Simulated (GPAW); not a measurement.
## STM contrast on a 7-layer slab of Cd(0001)

What would a tunnelling microscope show on a 7-layer slab of Cd(0001)?

Calculated with GPAW 26.7.0; GPAW, PAW setups; slab in vacuum, relaxation, in the first sound run; inputs show where later runs differ.

### Step 1. Starting point

The cell holds 7 atoms: 7 Cd. Cell: a = 2.980 Å, b = 2.980 Å, c = 34.861 Å, α = 90.0°, β = 90.0°, γ = 60.0°. Vacuum lies along c.

### Step 2. Relaxing the atoms

Forces are removed first; all later runs use this geometry. The lowest 3 atoms are held at bulk positions and keep their forces.

The input, run.py:

```python
import json
import numpy as np
from ase import Atoms
from ase.constraints import FixAtoms
from ase.optimize import BFGS
from gpaw import GPAW, PW

slab = Atoms(
    ['Cd', 'Cd', 'Cd', 'Cd', 'Cd', 'Cd', 'Cd'],
    positions=[
        [0.00000, 0.00000, 9.00000],
        [2.98000, 1.72050, 11.81014],
        [0.00000, 0.00000, 14.62028],
        [2.98000, 1.72050, 17.43042],
        [0.00000, 0.00000, 20.24056],
        [2.98000, 1.72050, 23.05070],
        [0.00000, 0.00000, 25.86084]],
    cell=[[2.98, 0.0, 0.0], [1.49, 2.58076, 0.0], [0.0, 0.0, 34.86084]],
    pbc=[True, True, False])

slab.calc = GPAW(mode=PW(400), xc='PBE', kpts={'size': (12, 12, 1), 'gamma': True},
                 occupations={'name': 'fermi-dirac', 'width': 0.1}, nbands='160%',
                 convergence={'density': 1e-05}, maxiter=200,
                 poissonsolver={'dipolelayer': 'xy'},
                 symmetry={'tolerance': 1e-3, 'extra_ids': [1, 1, 1, 0, 0, 0, 0]}, txt='slab.txt')
result = {}
slab.set_constraint(FixAtoms([0, 1, 2]))
path = []
opt = BFGS(slab, maxstep=0.2)
opt.attach(lambda: path.append((slab.get_potential_energy(), slab.positions.tolist(), slab.get_forces().tolist())))
result['relaxed'] = bool(opt.run(fmax=0.03, steps=40))
result['path'] = path
energy = slab.get_potential_energy()
fermi = slab.calc.get_fermi_level()
v = slab.calc.get_electrostatic_potential().mean((0, 1)) - fermi
n = slab.calc.get_pseudo_density().mean((0, 1))
L = slab.cell[2, 2]
z = np.arange(len(v)) * L / len(v)
low, high = slab.positions[:, 2].min(), slab.positions[:, 2].max()
below, above = np.interp([low - 6.8, high + 6.8], z, v)
slopes = [np.interp(x, z, np.gradient(v, z)) for x in (low - 6.8, high + 6.8)]
eps = np.array([[slab.calc.get_eigenvalues(k, s) for k in range(len(slab.calc.get_ibz_k_points()))]
                for s in range(slab.calc.get_number_of_spins())]) - fermi
top, bottom = eps[eps < 0].max(), eps[eps > 0].min()
dipole = slab.get_dipole_moment()[2]
print(f'energy {energy:.4f} eV, Fermi level {fermi:.4f} eV, dipole {dipole:.5f} e A')
print(f'potential 6.8 A off the faces, from the Fermi level: lower {below:.4f} eV, upper {above:.4f} eV')
print(f'slope of the potential there: lower {slopes[0]:.5f}, upper {slopes[1]:.5f} eV/A')
print(f'nearest levels on the mesh: {top:.4f} and {bottom:.4f} eV')
print('magnetic moment', round(slab.get_magnetic_moment(), 3))
result.update(energy=energy, fermi=fermi, dipole=dipole, below=below, above=above, slopes=slopes, edges=[top, bottom],
              z=z.tolist(), v=v.tolist(), n=n.tolist(), positions=slab.positions.tolist(),
              forces=slab.get_forces(apply_constraint=False).tolist(), moments=slab.get_magnetic_moments().tolist())
json.dump(result, open('result.json', 'w'))
```

Run with:

```bash
> OMP_NUM_THREADS=1 OPENBLAS_NUM_THREADS=1 python run.py
```

Log:

```text
Step          Energy          fmax
BFGS:    0       -5.729820        0.101533
BFGS:    1       -5.729969        0.094027
BFGS:    2       -5.731836        0.080915
BFGS:    3       -5.736925        0.134481
BFGS:    4       -5.737502        0.116414
BFGS:    5       -5.737783        0.105190
BFGS:    6       -5.738540        0.083284
BFGS:    7       -5.740363        0.040986
BFGS:    8       -5.742956        0.067517
BFGS:    9       -5.745345        0.089723
BFGS:   10       -5.746339        0.099379
BFGS:   11       -5.746558        0.100672
BFGS:   12       -5.746837        0.097382
BFGS:   13       -5.748231        0.072785
BFGS:   14       -5.749897        0.053336
BFGS:   15       -5.752032        0.069346
BFGS:   16       -5.753545        0.080614
BFGS:   17       -5.753872        0.080618
BFGS:   18       -5.754087        0.075574
BFGS:   19       -5.754321        0.064690
BFGS:   20       -5.754553        0.049728
BFGS:   21       -5.755056        0.035583
BFGS:   22       -5.756118        0.012653
energy -5.7309 eV, Fermi level 2.7572 eV, dipole -0.00036 e A
potential 6.8 A off the faces, from the Fermi level: lower 3.7706 eV, upper 3.7568 eV
slope of the potential there: lower -0.00006, upper -0.00001 eV/A
nearest levels on the mesh: -0.4089 and 0.0018 eV
magnetic moment 0.0
```

Wall time 31 min (1 thread of Intel Xeon 6975P-C (Granite Rapids), shared host); peak memory 0.32 GiB.

Relaxation path (22 of 23):

```tsv
step	energy less that of the first step (eV)	largest force (eV/Å)
1	0.0000	0.1015
2	-0.0002	0.0940
3	-0.0021	0.0809
4	-0.0071	0.1345
5	-0.0078	0.1164
6	-0.0081	0.1052
7	-0.0089	0.0833
8	-0.0107	0.0410
9	-0.0134	0.0675
10	-0.0159	0.0897
11	-0.0168	0.0994
13	-0.0173	0.0974
14	-0.0185	0.0728
15	-0.0200	0.0533
16	-0.0220	0.0693
17	-0.0235	0.0806
18	-0.0239	0.0806
19	-0.0242	0.0756
20	-0.0244	0.0647
21	-0.0247	0.0497
22	-0.0252	0.0356
23	-0.0263	0.0127
```

The atoms that moved most (Å):

```tsv
atom	dx	dy	dz	length
Cd7	0.000	0.000	0.458	0.458
Cd6	0.000	0.000	0.361	0.361
Cd5	0.000	0.000	0.247	0.247
Cd4	0.000	0.000	0.122	0.122
```

The relaxed structure:

```xyz
7
Lattice="2.9800 0.0000 0.0000 1.4900 2.5808 0.0000 0.0000 0.0000 34.8608" Properties=species:S:1:pos:R:3
Cd    0.0000    0.0000    9.0000
Cd    2.9800    1.7205   11.8101
Cd    0.0000    0.0000   14.6203
Cd    2.9800    1.7205   17.5521
Cd    0.0000    0.0000   20.4876
Cd    2.9800    1.7205   23.4117
Cd    0.0000    0.0000   26.3191
```

Numbers from this step:

| Quantity | Value |
| --- | --- |
| dipole along the normal | -3.56e-4 e·Å |
| levels nearest the Fermi level on the mesh | -0.4089, 0.001753 eV from the Fermi level |
| upper work function | 3.757 eV |
| lower work function | 3.771 eV |

The electrostatic potential energy of an electron (without an applied field's), less the Fermi level, planar mean oscillates, so the rows of the table below give means over windows of 2.91 Å about each position, cut where the curve ends. Its maxima inside the range that stand out by 2 % of the span (Å: eV): 10.4: 1.11, 13.2: 1.08, 16.0: 1.50, 19.0: 1.54, 21.9: 1.52, 24.9: 1.50. Its minima: 9.0: -22.3, 11.8: -22.6, 14.6: -22.6, 17.5: -22.6, 20.4: -22.4, 23.5: -22.3, 26.4: -22.2.

Electrostatic potential energy of an electron (without an applied field's), less the Fermi level, planar mean against z; means over each step:

```tsv
z (Å)	electrostatic potential energy of an electron (without an applied field's), less the Fermi level, planar mean (eV)
1.46	3.77
4.37	3.77
7.28	0.426
10.19	-8.16
13.10	-8.32
16.01	-7.25
18.91	-7.20
21.83	-7.28
24.73	-7.36
27.65	-2.94
30.55	3.75
33.47	3.76
```

The pseudo valence density, planar mean oscillates, so the rows of the table below give means over windows of 2.8 Å about each position, cut where the curve ends. Its maxima inside the range that stand out by 2 % of the span (Å: e/Å³): 9.0: 1.51, 11.8: 1.52, 14.6: 1.52, 17.6: 1.46, 20.4: 1.51, 23.5: 1.51, 26.3: 1.49. Its minima: 10.3: 0.107, 13.1: 0.109, 16.1: 0.0928, 18.9: 0.0931, 21.9: 0.0929, 25.0: 0.0959.

Pseudo valence density, planar mean against z; means over each step:

```tsv
z (Å)	pseudo valence density, planar mean (e/Å³)
4.20	5.3e-5
7.00	0.0623
9.80	0.555
12.60	0.556
15.40	0.539
18.20	0.544
21.00	0.549
23.80	0.551
26.60	0.541
29.40	0.00361
32.20	4.4e-6
```

The relaxation lowered the energy of the cell by 0.0263 eV (energies extrapolated to zero smearing; the optimiser's log prints free energies). The largest force left on a free atom is 0.013 eV/Å.

### Step 3. Plane waves, PBE

The work function is the vacuum plateau of the electrostatic potential less the Fermi level; a dipole layer lets the two faces have plateaus of their own.

This step: GPAW, PAW setups; slab in vacuum (GPAW 26.7.0).

run.py: that of step 2 with these lines changed.

```diff
@@ -3,4 +3,3 @@
 from ase import Atoms
-from ase.constraints import FixAtoms
-from ase.optimize import BFGS
+from ase.dft.stm import STM
 from gpaw import GPAW, PW
@@ -13,6 +12,6 @@
         [0.00000, 0.00000, 14.62028],
-        [2.98000, 1.72050, 17.43042],
-        [0.00000, 0.00000, 20.24056],
-        [2.98000, 1.72050, 23.05070],
-        [0.00000, 0.00000, 25.86084]],
+        [2.98000, 1.72050, 17.55207],
+        [-0.00000, 0.00000, 20.48765],
+        [2.98000, 1.72050, 23.41173],
+        [-0.00000, 0.00000, 26.31909]],
     cell=[[2.98, 0.0, 0.0], [1.49, 2.58076, 0.0], [0.0, 0.0, 34.86084]],
@@ -24,10 +23,4 @@
                  poissonsolver={'dipolelayer': 'xy'},
-                 symmetry={'tolerance': 1e-3, 'extra_ids': [1, 1, 1, 0, 0, 0, 0]}, txt='slab.txt')
+                 symmetry={'tolerance': 1e-3}, txt='slab.txt')
 result = {}
-slab.set_constraint(FixAtoms([0, 1, 2]))
-path = []
-opt = BFGS(slab, maxstep=0.2)
-opt.attach(lambda: path.append((slab.get_potential_energy(), slab.positions.tolist(), slab.get_forces().tolist())))
-result['relaxed'] = bool(opt.run(fmax=0.03, steps=40))
-result['path'] = path
 energy = slab.get_potential_energy()
@@ -53,2 +46,16 @@
               forces=slab.get_forces(apply_constraint=False).tolist(), moments=slab.get_magnetic_moments().tolist())
+
+# Images need the states of the whole zone, up to time reversal
+slab.calc = slab.calc.fixed_density(symmetry={'point_group': False}, txt='states.txt', nbands='250%',
+                                    convergence={'bands': 'CBM+1.3'})
+stm = STM(slab)
+result['stm'] = []
+for bias in [-1.0, 1.0]:
+    height = high + 3.0
+    current = stm.get_averaged_current(bias, height)
+    x, y, h = stm.scan(bias, current)
+    i, f = divmod(height / L * stm.ldos.shape[2], 1)
+    I = abs((1 - f) * stm.ldos[:, :, int(i)] + f * stm.ldos[:, :, int(i) + 1])
+    print(f'bias {bias} V: mean current at 3.0 A {current:.4e}, corrugation {np.ptp(h):.4f} A')
+    result['stm'].append(dict(bias=bias, current=current, h=(h - high).tolist(), I=I.tolist()))
 json.dump(result, open('result.json', 'w'))
```

Log:

```text
energy -5.7309 eV, Fermi level 2.7570 eV, dipole -0.00053 e A
potential 6.8 A off the faces, from the Fermi level: lower 3.7714 eV, upper 3.7567 eV
slope of the potential there: lower 0.00000, upper -0.00008 eV/A
nearest levels on the mesh: -0.4088 and 0.0017 eV
magnetic moment 0.0
bias -1.0 V: mean current at 3.0 A 1.8832e-04, corrugation 0.0477 A
bias 1.0 V: mean current at 3.0 A 4.1623e-04, corrugation 0.1118 A
```

Run time: 7.5 min. Hardware: 1 thread; peak memory 1.1 GiB.

Numbers from this step:

* dipole along the normal: -5.32e-4 e·Å
* levels nearest the Fermi level on the mesh: -0.4088, 0.001728 eV from the Fermi level
* corrugation -1: 0.04770 Å
* corrugation 1: 0.1118 Å

The electrostatic potential energy of an electron (without an applied field's), less the Fermi level, planar mean oscillates, so the rows of the table below give means over windows of 2.91 Å about each position, cut where the curve ends. Its maxima inside the range that stand out by 2 % of the span (Å: eV): 10.4: 1.11, 13.2: 1.09, 16.0: 1.50, 19.0: 1.54, 21.9: 1.52, 24.9: 1.50. Its minima: 9.0: -22.3, 11.8: -22.6, 14.6: -22.6, 17.5: -22.6, 20.4: -22.4, 23.5: -22.3, 26.4: -22.2.

Electrostatic potential energy of an electron (without an applied field's), less the Fermi level, planar mean against z; means over each step:

```tsv
z (Å)	electrostatic potential energy of an electron (without an applied field's), less the Fermi level, planar mean (eV)
1.46	3.77
4.37	3.77
7.28	0.427
10.19	-8.16
13.10	-8.32
16.01	-7.25
18.91	-7.20
21.83	-7.28
24.73	-7.36
27.65	-2.94
30.55	3.75
33.47	3.76
```

The pseudo valence density, planar mean oscillates, so the rows of the table below give means over windows of 2.8 Å about each position, cut where the curve ends. Its maxima inside the range that stand out by 2 % of the span (Å: e/Å³): 9.0: 1.51, 11.8: 1.52, 14.6: 1.52, 17.6: 1.46, 20.4: 1.51, 23.5: 1.51, 26.3: 1.49. Its minima: 10.3: 0.107, 13.1: 0.109, 16.1: 0.0928, 18.9: 0.0931, 21.9: 0.0929, 25.0: 0.0959.

Table of pseudo valence density, planar mean by z; means over each step:

```tsv
z (Å)	pseudo valence density, planar mean (e/Å³)
4.20	5.3e-5
7.00	0.0623
9.80	0.555
12.60	0.556
15.40	0.539
18.20	0.544
21.00	0.549
23.80	0.551
26.60	0.541
29.40	0.00361
32.20	4.4e-6
```

Tip height over the top atom over a1 and a2. Sample bias -1 V, constant current at the mean current 3.0 Å over the top atom.

Ten even steps from '0' (2.980 Å) to '9' (3.028 Å):
```
99876432234678
88876532223567
67766543223456
55555433222334
33443332222223
22222222222222
21111112223322
21100011233433
32100001234554
53210001235666
65421001245677
87542111245788
98753211235789
99865322235689
```
Columns: a1 from 0 to 0.929; rows upwards: a2 from 0 to 0.929.

Local density of states summed over the bias window over a1 and a2. Sample bias -1 V, constant height 3.0 Å over the top atom.

Values in units of 1e-4 arbitrary, 14 rows by 14 columns:
```
2.0 2.0 2.0 1.9 1.9 1.9 1.9 1.9 1.9 1.9 1.9 1.9 1.9 2.0
2.0 2.0 2.0 1.9 1.9 1.9 1.9 1.9 1.9 1.9 1.9 1.9 1.9 1.9
1.9 1.9 1.9 1.9 1.9 1.9 1.9 1.9 1.9 1.9 1.9 1.9 1.9 1.9
1.9 1.9 1.9 1.9 1.9 1.9 1.9 1.9 1.9 1.9 1.9 1.9 1.9 1.9
1.9 1.9 1.9 1.9 1.9 1.9 1.9 1.9 1.9 1.9 1.9 1.9 1.9 1.9
1.9 1.9 1.9 1.9 1.9 1.9 1.9 1.9 1.9 1.9 1.9 1.9 1.9 1.9
1.9 1.8 1.8 1.8 1.8 1.8 1.8 1.9 1.9 1.9 1.9 1.9 1.9 1.9
1.9 1.8 1.8 1.8 1.8 1.8 1.8 1.8 1.9 1.9 1.9 1.9 1.9 1.9
1.9 1.9 1.8 1.8 1.8 1.8 1.8 1.8 1.9 1.9 1.9 1.9 1.9 1.9
1.9 1.9 1.9 1.8 1.8 1.8 1.8 1.8 1.9 1.9 1.9 1.9 1.9 1.9
1.9 1.9 1.9 1.9 1.8 1.8 1.8 1.8 1.9 1.9 1.9 1.9 1.9 1.9
2.0 1.9 1.9 1.9 1.9 1.8 1.8 1.8 1.9 1.9 1.9 1.9 2.0 2.0
2.0 2.0 1.9 1.9 1.9 1.9 1.8 1.8 1.9 1.9 1.9 1.9 2.0 2.0
2.0 2.0 2.0 1.9 1.9 1.9 1.9 1.9 1.9 1.9 1.9 1.9 2.0 2.0
```
Columns: a1 from 0 to 0.929; rows upwards: a2 from 0 to 0.929.

Tip height over the top atom over a1 and a2. Sample bias 1 V, constant current at the mean current 3.0 Å over the top atom.

Values in Å, 14 rows by 14 columns:
```
3.06 3.06 3.05 3.04 3.02 3.00 2.98 2.97 2.97 2.98 3.00 3.02 3.04 3.05
3.05 3.05 3.05 3.04 3.02 3.00 2.98 2.97 2.96 2.97 2.98 3.00 3.02 3.04
3.03 3.04 3.04 3.03 3.02 3.00 2.98 2.97 2.96 2.96 2.97 2.98 3.00 3.02
3.01 3.02 3.02 3.02 3.01 3.00 2.98 2.97 2.96 2.95 2.96 2.97 2.98 3.00
2.99 3.00 3.01 3.01 3.00 2.99 2.98 2.97 2.96 2.95 2.95 2.96 2.97 2.98
2.98 2.99 3.00 3.00 3.00 2.99 2.98 2.97 2.96 2.96 2.96 2.96 2.96 2.97
2.97 2.98 2.98 2.98 2.98 2.98 2.98 2.97 2.97 2.97 2.97 2.97 2.97 2.97
2.98 2.98 2.98 2.98 2.98 2.98 2.98 2.98 2.98 2.98 2.98 2.98 2.98 2.98
2.99 2.99 2.98 2.98 2.97 2.97 2.98 2.98 2.99 2.99 3.00 3.00 3.00 3.00
3.01 3.00 3.00 2.98 2.98 2.97 2.98 2.98 3.00 3.00 3.01 3.02 3.02 3.02
3.03 3.02 3.01 3.00 2.98 2.98 2.98 2.98 3.00 3.01 3.02 3.03 3.04 3.04
3.05 3.04 3.02 3.01 3.00 2.98 2.98 2.98 3.00 3.01 3.02 3.04 3.05 3.05
3.06 3.05 3.04 3.02 3.00 2.99 2.98 2.98 2.99 3.00 3.02 3.04 3.05 3.06
3.06 3.06 3.05 3.03 3.01 2.99 2.98 2.97 2.98 2.99 3.01 3.03 3.05 3.06
```
Columns: a1 from 0 to 0.929; rows upwards: a2 from 0 to 0.929.

Local density of states summed over the bias window over a1 and a2. Sample bias 1 V, constant height 3.0 Å over the top atom.

Ten even steps from '0' (3.86 × 1e-4 arbitrary) to '9' (4.65 × 1e-4 arbitrary):
```
99875321123578
88875421012457
67765421001245
45654321000123
34444321000012
22333221000001
12222221111111
22111112222222
32211112233443
44321112344555
65432112345677
87643212346788
98754222245789
99864321234689
```
Columns: a1 from 0 to 0.929; rows upwards: a2 from 0 to 0.929.

Force by atom:

```tsv
atom	x (eV/Å)	y (eV/Å)	z (eV/Å)	size
Cd1	0.0000	0.0000	-0.0904	0.0904
Cd2	0.0000	0.0000	-0.0087	0.0087
Cd3	0.0000	0.0000	0.0906	0.0906
Cd4	0.0000	0.0000	0.0007	0.0007
Cd5	0.0000	0.0000	0.0006	0.0006
Cd6	0.0000	0.0000	0.0141	0.0141
Cd7	0.0000	0.0000	-0.0060	0.0060
```

The potential is flat to 7.7e-5 eV/Å where it is read, so the vacuum is wide enough.

### Step 4. Results

| Property | Result |
| --- | --- |
| work function, upper and lower face | 3.757 and 3.771 eV |
| dipole along the normal | -5.3e-4 e Å, near the numerical noise |
| corrugation at -1 V | 0.0477 Å |
| corrugation at 1 V | 0.112 Å |

The corrugation at constant current is largest at 1 V, where the tip height varies by 0.11 Å over the cell. Negative sample bias images filled states, positive bias empty ones. The measured value for polycrystalline Cd, which weights the faces of low work function, is 4.08 eV (as compiled in "Anisotropic work function of elemental crystals", 2019, arxiv:1902.07811); the relaxed upper face lies 0.32 eV under it with PBE. Measured work functions scatter by a tenth of an eV or more between methods. The images are of Tersoff-Hamann type: an s-wave tip, no tip-sample forces, heights closer than in a microscope. The small printed dipole stands for a step of 13 meV from the lower to the upper face, and the probes find -15 meV; values this small are near the numerical noise of both. The in-plane lattice was kept as typed, which isn't the functional's own and leaves some strain; spin-orbit coupling and temperature are left out.

[Logs are printed without paths, hosts, clocks, repeated set-up lines and the standing remarks that a program may print on its own settings, such as how far it seeks lower states.]

[Hosts, paths, dates, database ids (printed as entryN), source tags and the programs' standing remarks are cut or masked in the printed files.]
